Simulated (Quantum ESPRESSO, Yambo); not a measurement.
Planning a run of Yambo 5.3.0 on CdSe (F-43m). The input:

```
HF_and_locXC
gw0
dyson
ppa
em1d
rim_cut
RandQpts= 1000000
RandGvec= 1 RL
EXXRLvcs= 104 Ry
VXCRLvcs= 416 Ry
Chimod= "HARTREE"
% BndsRnXp
 1 | 107 |
%
NGsBlkXp= 11 Ry
% LongDrXp
 1 | 1 | 1 |
%
% GbndRnge
 1 | 107 |
%
DysSolver= "n"
ExtendOut
PPAPntXp= 27.21138 eV
% QPkrange
 1 | 8 | 14 | 26 |
%
GfnQPdb= "E < ./gw2_fix/ndb.QP"
```

```sh
OMP_NUM_THREADS=1 mpirun -n 4 yambo -F gw3.in -J gw3,gw1_W -C gw3 > gw3.log
```

The stored states that it reads are on a 4×4×4 mesh. It takes space group F-43m (No. 216, cubic). Conventional cell: a = 6.141 Å, b = 6.141 Å, c = 6.141 Å, α = 90.00°, β = 90.00°, γ = 90.00°. Nearest to Cd lie 4 Se at 2.66 Å. Nearest to Se lie 4 Cd at 2.66 Å. Farther neighbours and most contacts between anions are not listed.

Question: Estimate wall time and host memory on 4 MPI ranks of Arm Neoverse V1, shared host.

It took 13 min; on shared hardware allow 6.6 min to 27 min. Peak host memory was 2.6 GiB.

The screening grows as filled bands × empty bands × pairs of k points, times the square of the screening basis for the matrix.

[Paths, hosts, dates, memory and timing lines, banners, echoed tables and standing remarks are left out of the program output.]

[Logs are printed without paths, hosts, clocks, repeated set-up lines and the standing remarks that a program may print on its own settings, such as how far it seeks lower states.]

[Runs of the session that timed out or met a known fault of the program may be left out.]

[Hosts, paths, dates, database ids (printed as entryN), source tags and the programs' standing remarks are cut or masked in the printed files.]

[This study's Quantum ESPRESSO runs used version 7.5.]
